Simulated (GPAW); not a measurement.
Two runs for the Mg K edge of atom 2 in Mg2Ge (Fm-3m). Run A: GPAW, revPBE, excited-electron core hole (neutral cell), 18-atom cell with 7.8 Å between holes, 3×3×3 k points, dipole transitions, Gaussian full width 0.9 eV up to 4 eV, rising linearly to 3.5 eV at 25 eV. Run B differs in one choice.

Energy from the lowest empty level; intensity scaled to a mean of 1 over the first 20 eV:

```
E (eV)     A     B
  -2.0  0.00  0.00
  -1.5  0.00  0.00
  -1.0  0.00  0.00
  -0.5  0.05  0.05
   0.0  0.33  0.27
   0.5  0.69  0.58
   1.0  1.10  0.89
   1.5  1.66  1.51
   2.0  1.74  1.99
   2.5  1.38  1.52
   3.0  1.01  0.93
   3.5  1.01  0.79
   4.0  1.01  0.83
   4.5  1.08  0.96
   5.0  1.00  1.21
   5.5  0.94  1.26
   6.0  1.07  1.11
   6.5  1.06  1.01
   7.0  0.94  0.93
   7.5  0.87  0.84
   8.0  0.98  0.95
   8.5  1.35  1.39
   9.0  1.64  1.77
   9.5  1.58  1.73
  10.0  1.36  1.45
  10.5  1.23  1.19
  11.0  1.17  1.04
  11.5  1.13  0.97
  12.0  1.07  0.93
  12.5  1.00  0.93
  13.0  0.92  0.95
  13.5  0.85  0.96
  14.0  0.81  0.94
  14.5  0.79  0.89
  15.0  0.77  0.82
  15.5  0.74  0.76
  16.0  0.72  0.71
  16.5  0.71  0.69
  17.0  0.70  0.68
  17.5  0.70  0.68
  18.0  0.69  0.68
  18.5  0.68  0.68
  19.0  0.64  0.66
  19.5  0.60  0.64
  20.0  0.56  0.60
  20.5  0.54  0.57
  21.0  0.54  0.56
  21.5  0.55  0.56
  22.0  0.59  0.59
  22.5  0.64  0.63
  23.0  0.69  0.68
  23.5  0.72  0.71
  24.0  0.72  0.72
  24.5  0.70  0.70
  25.0  0.65  0.67
  25.5  0.60  0.62
  26.0  0.56  0.58
  26.5  0.53  0.55
  27.0  0.52  0.54
  27.5  0.54  0.54
  28.0  0.56  0.57
  28.5  0.60  0.60
  29.0  0.63  0.63
  29.5  0.66  0.66
```

The database entry behind the starting cell differs from later determinations by our own check (0.1 to 0.3 % short, probably kX units), so it need not match the best structure at ambient conditions.

**Question.** What was changed?
a) the size of the supercell
b) the broadening
c) the volume of the cell
d) the plane-wave cutoff

(a): run B changes the supercell atoms from 18 to 9, and the k mesh follows the cell. The scaled spectrum changes by 11 % r.m.s. The highest intensity below 16 eV goes from 1.8 eV (1.77) to 2.0 eV (1.99). Other settings could leave a like mark; this is the one that was changed.

Measured cost of the runs behind these results (GPAW, revPBE, Mg2Ge, cutoff 430 eV), all on 4 MPI ranks of Arm Neoverse V2, shared host:

| run | atoms | k-mesh | spectrum's k-mesh | empty bands | core hole | wall time |
| --- | --- | --- | --- | --- | --- | --- |
| SCF | 3 | 7×7×7 | – | – | – | 4.7 s |
| core-level spectrum | 18 | 3×3×3 | 3×3×3 | 234 | XCH | 4.8 min |
| core-level spectrum | 9 | 4×4×4 | 5×5×5 | 119 | XCH | 3.7 min |

[Banner, clock and machine lines of the logs are left out without a mark of their own.]

[Logs are printed without paths, hosts, clocks, repeated set-up lines and the standing remarks that a program may print on its own settings, such as how far it seeks lower states.]

[Hosts, paths, dates, database ids (printed as entryN), source tags and the programs' standing remarks are cut or masked in the printed files.]

[Lists of maxima count a maximum above −3 eV only where it reaches 4 % of the highest in the window and stands out from its surroundings by 2 % of it (1.5 % where it reaches 55 %); shoulders and weaker maxima are passed over, and of the rest the first, up to two pre-edge ones and the few strongest are named.]
